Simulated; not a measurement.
# Optical response of a layer of CuS2 (model structure)

Wanted: the polarisability per area and the absorbance of a CuS2 (model structure) sheet. The structure is a model built here, which may or may not match a known phase.

Main program and level: unnamed code; DFT, PBE, plane-wave PAW, default files, scalar-relativistic, independent-particle optical response without local fields.

Most raw output is cut from this account.

## Step 1: The structure

The cell holds 6 atoms: 2 Cu and 4 S. Its edges and angles: a = 3.576 Å, b = 5.498 Å, c = 34.276 Å, α = 90.0°, β = 90.0°, γ = 90.0°. All O replaced by S in a single layer of CuO2. Vacuum lies along c. The height across the vacuum is the one that the program set for its solve, not the one typed.

## Step 2: Relaxation

The structure was built or cut out here, so it is relaxed before any spectrum is computed.

This step: DFT, PBE, plane-wave PAW, default files, scalar-relativistic, relaxation.

input.yaml reads:

```yaml
crystal:
  lattice:
    - [3.57648434, 0.0, 0.0]
    - [0.0, 5.49837993, 0.0]
    - [0.0, 0.0, 20.13762492]
  atoms:
    - { symbol: Cu, position: [0.0, 0.0, 0.55420963] }
    - { symbol: Cu, position: [0.5, 0.5, 0.44579037] }
    - { symbol: S, position: [0.0, 0.5, 0.52553022] }
    - { symbol: S, position: [0.0, 0.5, 0.36994849] }
    - { symbol: S, position: [0.5, 0.0, 0.47446978] }
    - { symbol: S, position: [0.5, 0.0, 0.63005151] }
  periodic: [true, true, false]
kpoints:
  mp_grid: { grid: [8, 5, 1] }
scf:
  occupations: { method: fermi_dirac, width: 0.05 }
hamiltonian:
  xc: pbe
  pseudopotentials: { kind: paw }
output:
  forces: true
  stress: true
relax:
  f_tol: 0.02
  max_steps: 50
  cell: {}
```

Run with:

```bash
> dft run input.yaml --threads 4 --pin off --max-ram 8192MiB --backend cpu --events-out ev --progress --plain --runs-dir out
```

Wall time 70 s (4 threads of Intel Xeon Platinum 8259CL at 2.50GHz (Skylake/Cascade Lake), shared host); peak memory 1.2 GiB; 4.2 min of CPU time.

With the open boundary the program solves in a cell lengthened to 34.3 Å along the normal; volumes below are of that cell.

The steps of the relaxation:

```csv
step,energy less that of the first step (eV),largest force component (eV/Å),volume (Å³)
1,0.0000,1.3503,674.03
2,-0.6616,0.6059,645.43
3,-0.7943,0.3654,607.65
4,-0.8391,0.1386,597.38
5,-0.8418,0.0358,595.48
6,-0.8428,0.0254,597.92
7,-0.8429,0.0056,598.25
8,-0.8429,0.0018,597.74
9*,-0.8404,0.0018,597.74
```

Relaxation steps marked * repeat the geometry before them on a plane-wave basis chosen anew for their cell, so energy and pressure can jump there.

Forces are held to the 8 operations that the run works with; a distortion that breaks them can't arise in this run.

```csv
cell as run,before,after,change
a (Å),3.576,3.401,-4.9 %
b (Å),5.498,5.128,-6.7 %
```

The atoms that moved most (Å, along periodic axes as changes of fractional coordinates times the final cell, across vacuum about the mean position):

```csv
atom,dx,dy,dz,length
S6,0.000,0.000,-0.240,0.240
S4,0.000,0.000,0.240,0.240
Cu1,0.000,0.000,-0.150,0.150
Cu2,0.000,0.000,0.150,0.150
S3,0.000,0.000,0.017,0.017
S5,0.000,0.000,-0.017,0.017
```

The relaxed structure:

```xyz
6
Lattice="3.4007 0.0000 0.0000 0.0000 5.1281 0.0000 0.0000 0.0000 34.2757" Properties=species:S:1:pos:R:3
Cu    0.0000    0.0000   11.0106
Cu    1.7003    2.5641    9.1270
S     0.0000    2.5641   10.6004
S     0.0000    2.5641    7.6899
S     1.7003    0.0000    9.5372
S     1.7003    0.0000   12.4477
```

The relaxation ends with a largest force component of 0.0018 eV/Å.

## Step 3: Ground state and bands

First the ground state: is it a metal or has it a gap?

This step: DFT, PBE, plane-wave PAW, default files, scalar-relativistic, ground state.

The cell differs from the one that the last finished run ended in (c 34.276 → 19.760 Å).

input.yaml reads:

```yaml
crystal:
  lattice:
    - [3.4006791775, 0.0, 0.0]
    - [0.0, 5.1281390153, 0.0]
    - [0.0, 0.0, 19.76]
  atoms:
    - { symbol: Cu, position: [0.0, 0.0, 0.5476612793] }
    - { symbol: Cu, position: [0.5, 0.5, 0.4523387207] }
    - { symbol: S, position: [0.0, 0.5, 0.5269020109] }
    - { symbol: S, position: [0.0, 0.5, 0.3796115027] }
    - { symbol: S, position: [0.5, 0.0, 0.4730979891] }
    - { symbol: S, position: [0.5, 0.0, 0.6203884973] }
kpoints:
  mp_grid: { grid: [8, 5, 1] }
  band_path:
    path:
      - [0.0, 0.0, 0.0]
      - [0.5, 0.0, 0.0]
      - [0.5, 0.5, 0.0]
      - [0.0, 0.5, 0.0]
      - [0.0, 0.0, 0.0]
      - [0.5, 0.5, 0.0]
    npoints: 12
scf:
  occupations: { method: fermi_dirac, width: 0.05 }
  n_extra_bands: 10
hamiltonian:
  xc: pbe
  pseudopotentials: { kind: paw }
output:
  forces: true
  stress: true
  populations: true
  write_bands: true
```

It took 9.5 s on 4 threads; peak memory 0.96 GiB; 36 s of CPU time.

Read-outs, printed or worked out from the files:

| Property | Result |
| --- | --- |
| free energy | -16856.7939 eV |
| Fermi energy | -1.958 eV |
| electrons | 62 |
| symmetry operations | 8 |
| gap on the path | 0 eV |

There are states at the Fermi level within the smearing, so the occupations stay smeared and the carriers get a Drude term.

The electronic bands at the labelled points (eV, zero at the Fermi level; # counts the bands kept):

```csv
point,#18,#19,#20,#21,#22,#23,#24,#25
Γ,-1.01,-0.68,-0.25,-0.15,-0.01,1.27,1.52,4.48
halfway,-1.63,-1.34,-0.85,-0.17,-0.14,0.47,0.60,5.74
X,-2.14,-2.11,-2.11,-0.23,-0.23,1.08,1.08,4.96
halfway,-2.73,-0.74,-0.74,-0.26,-0.26,1.08,1.08,5.21
S,-2.91,-0.46,-0.46,0.46,0.46,1.05,1.05,5.50
halfway,-1.35,-0.80,-0.80,0.26,0.26,0.75,0.75,6.04
Y,-1.37,-0.43,-0.43,0.33,0.33,1.41,1.41,5.65
halfway,-0.88,-0.61,-0.45,0.11,0.16,1.31,1.49,4.88
Γ,-1.01,-0.68,-0.25,-0.15,-0.01,1.27,1.52,4.48
halfway,-1.42,-0.98,-0.78,-0.25,0.27,0.62,0.70,6.09
S,-2.91,-0.46,-0.46,0.46,0.46,1.05,1.05,5.50
```

## Step 4: Spectrum

The spectrum is a sum over vertical transitions between filled and empty bands at the fixed density, so many empty bands are needed.

This step: DFT, PBE, plane-wave PAW, default files, scalar-relativistic, independent-particle optical response without local fields.

input.yaml, the sections that differ from step 3:

```yaml
kpoints:
  mp_grid: { grid: [10, 7, 1] }
scf:
  occupations: { method: fermi_dirac, width: 0.1 }
output:
  optics:
    e_range: [0, 10]
    de: 0.05
    sigma: 0.1
    drude_damping: 0.05
    nscf_kmesh: { grid: [14, 10, 1] }
    bands: { spectra_wanted_up_to: 10 }
# crystal, hamiltonian: as in step 3
```

The job ended after 1.7 min (4 threads; peak memory 2.1 GiB; 6.3 min of CPU time).

Numbers from this step:

```
strongest absorbance peak                           : 1.513 eV
peak absorbance                                     : 24.56 %
bands summed                                        : 76
spectra valid up to                                 : 14.85 eV
program's estimate of the k-sum error in Im epsilon : 0.08 %
electrons in the f-sum                              : 26.81
```

The absorbance of the free sheet has structure finer than the step of the table below, so its rows give means over 0.5 eV, whole bins alone (the curve runs from 0.3 to 10 eV). Peaks (eV: height): E ∥ x 1.50: 24.5, 7.10: 17.1, 8.25: 22.1; E ∥ y 0.85: 15.6, 6.00: 7.65, 8.20: 10.2, 9.55: 13.9.

Table of absorbance of the free sheet by photon energy; means over each step:

```csv
photon energy (eV),E ∥ x (%),E ∥ y (%)
1.0,14.7,14.6
1.5,20.4,6.64
2.0,10.2,3.56
2.5,4.99,2.10
3.0,2.90,1.43
3.5,2.86,1.43
4.0,2.38,1.82
4.5,1.14,1.69
5.0,2.11,1.32
5.5,3.20,4.28
6.0,4.04,7.12
6.5,5.95,6.78
7.0,14.6,6.38
7.5,14.8,7.89
8.0,15.7,9.19
8.5,18.3,8.27
9.0,13.3,8.67
9.5,11.0,12.0
```

The Im polarisability per area has structure finer than the step of the table below, so its rows give means over 0.5 eV, whole bins alone (the curve runs from 0.3 to 10 eV). Peaks (eV: height): E ∥ x 0.85: 33.0, 1.50: 34.9, 8.25: 5.52; E ∥ y 0.85: 34.4.

The Im polarisability per area by photon energy; means over each step:

```csv
photon energy (eV),E ∥ x (Å),E ∥ y (Å)
1.0,27.8,27.7
1.5,27.7,7.92
2.0,9.44,2.92
2.5,3.38,1.37
3.0,1.58,0.764
3.5,1.32,0.652
4.0,0.967,0.726
4.5,0.406,0.605
5.0,0.672,0.420
5.5,0.945,1.28
6.0,1.11,2.01
6.5,1.56,1.76
7.0,3.89,1.54
7.5,3.68,1.80
8.0,3.71,1.99
8.5,4.24,1.68
9.0,2.71,1.66
9.5,2.06,2.27
```

Re polarisability per area against photon energy:

```csv
photon energy (eV),E ∥ x (Å),E ∥ y (Å)
0.50,16.3,-13.4
0.75,30.2,1.94
1.00,8.28,-11.8
1.25,7.11,-18.8
1.50,-2.43,-13.2
1.75,-14.2,-8.63
2.00,-12.9,-6.02
2.25,-8.45,-5.21
2.50,-6.65,-3.83
2.75,-4.80,-2.73
3.00,-3.46,-1.99
3.25,-2.39,-1.33
3.50,-1.90,-0.936
3.75,-1.49,-0.468
4.00,-1.34,-0.234
4.25,-0.818,-0.0757
4.50,-0.425,-0.0175
4.75,0.287,0.337
5.00,0.869,0.873
5.25,0.828,1.55
5.50,0.857,1.10
5.75,1.42,1.60
6.00,1.32,0.935
6.25,1.61,0.618
6.50,3.17,0.453
6.75,2.77,0.594
7.00,2.35,0.196
7.25,0.567,0.796
7.50,0.904,0.991
7.75,-0.0408,0.504
8.00,1.16,0.499
8.25,-0.00995,0.169
8.50,-1.51,0.0565
8.75,-1.98,0.340
9.00,-1.49,0.818
9.25,-1.84,0.614
9.50,-1.80,0.707
9.75,-1.58,0.167
10.00,-1.39,-0.0261
```

## Step 5: Outcome

```
gap on the path           : 0 eV
strongest absorbance peak : 1.51 eV
peak absorbance           : 24.6 %
```

At this level (PBE, independent particles) the CuS2 sheet is metallic or nearly so and absorbs 7.7 % of green light at normal incidence (E ∥ x). In the base run the highest peak of the absorbance, the carriers’ rise at the lowest energies apart, is 24.6 % of normally incident light, at 1.51 eV (E ∥ x, up to 10 eV). The carriers' damping of 0.05 eV is typed, not computed; it shapes the response at the lowest energies. The run has no spin polarisation; magnetic order or correlation, untested here, could change the spectrum. In the base run the cell is 19.8 Å high, and the in-plane polarisability is (ε − 1) times that height over 4π; a run in another cell uses its own height. The Fermi-Dirac width of 0.1 eV acts as an electron temperature of 1200 K in the carriers' term.

[Logs are printed without paths, hosts, clocks, repeated set-up lines and the standing remarks that a program may print on its own settings, such as how far it seeks lower states.]

[Hosts, paths, dates, database ids (printed as entryN), source tags and the programs' standing remarks are cut or masked in the printed files.]
